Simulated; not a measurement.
# Calculated records

```json
{"subject": "P2W (Cmc2_1): electron–phonon coupling and resistivity", "lattice_ang": [[1.5754, -5.5684, 0.0], [1.5754, 5.5684, 0.0], [0.0, 0.0, 4.9514]], "atoms": [["P", 0.5701, 0.4299, 0.1173], ["P", 0.4299, 0.5701, 0.6173], ["P", 0.703, 0.297, 0.7993], ["P", 0.297, 0.703, 0.2993], ["W", 0.9068, 0.0932, 0.0004], ["W", 0.0932, 0.9068, 0.5004]], "method": "DFT PBEsol, scalar-relativistic, plane waves, PAW; PAW set soft_1", "program": "unnamed code", "settings_of_one_run": "cutoff 420 eV, 12×12×9 k-mesh, Methfessel-Paxton occupations, smearing width 0.2 eV, 16×16×12 scattering mesh, 4×4×3 q-mesh, PAW set soft 1", "cost": "7 runs, 9.4 min in all on 1 × NVIDIA GB200 with 16 threads of Arm Neoverse V2, shared host (the runs of this entry)", "notes": "The program’s warnings: phonon interpolation lacks quadrupole term. The resistivity is not converged: the component that moves most changes by 16 % between the two finest meshes at 300 K. No spin–orbit coupling, which matters for W. In the run quoted no mode is imaginary at the wavevectors of the 4×4×3 mesh; wavevectors off that mesh are interpolated. Only scattering by harmonic phonons counts; impurities, grain boundaries and thermal expansion are left out.", "results": {"run": "PBEsol, q 4×4×3, k 12×12×9, scattering 16×16×12", "coupling_constant_lambda": "0.198", "log_mean_phonon_energy_omega_log": "25.4 meV", "states_at_the_fermi_level": "0.574 states/eV/spin/cell", "resistivity_at_300_k": "36.6, 51.1, 27.0 μΩ cm (xx, yy, zz)", "drude_plasma_energy": "2.37, 1.94, 2.60 eV (xx, yy, zz)", "resistivity_times_mean_free_path": "37.6, 76.7, 30.0 × 10⁻¹⁶ Ω m² (xx, yy, zz)", "hall_coefficient_at_300_k": "-228, -71, -271 (field along x, y, z) × 10⁻¹¹ m³/C", "change_between_its_two_finest_scattering_meshes": "λ 11 %, resistivity at 300 K 16 %", "time_of_that_run": "7.2 min"}}
```

[Logs are printed without paths, hosts, clocks, repeated set-up lines and the standing remarks that a program may print on its own settings, such as how far it seeks lower states.]

[Hosts, paths, dates, database ids (printed as entryN), source tags and the programs' standing remarks are cut or masked in the printed files.]
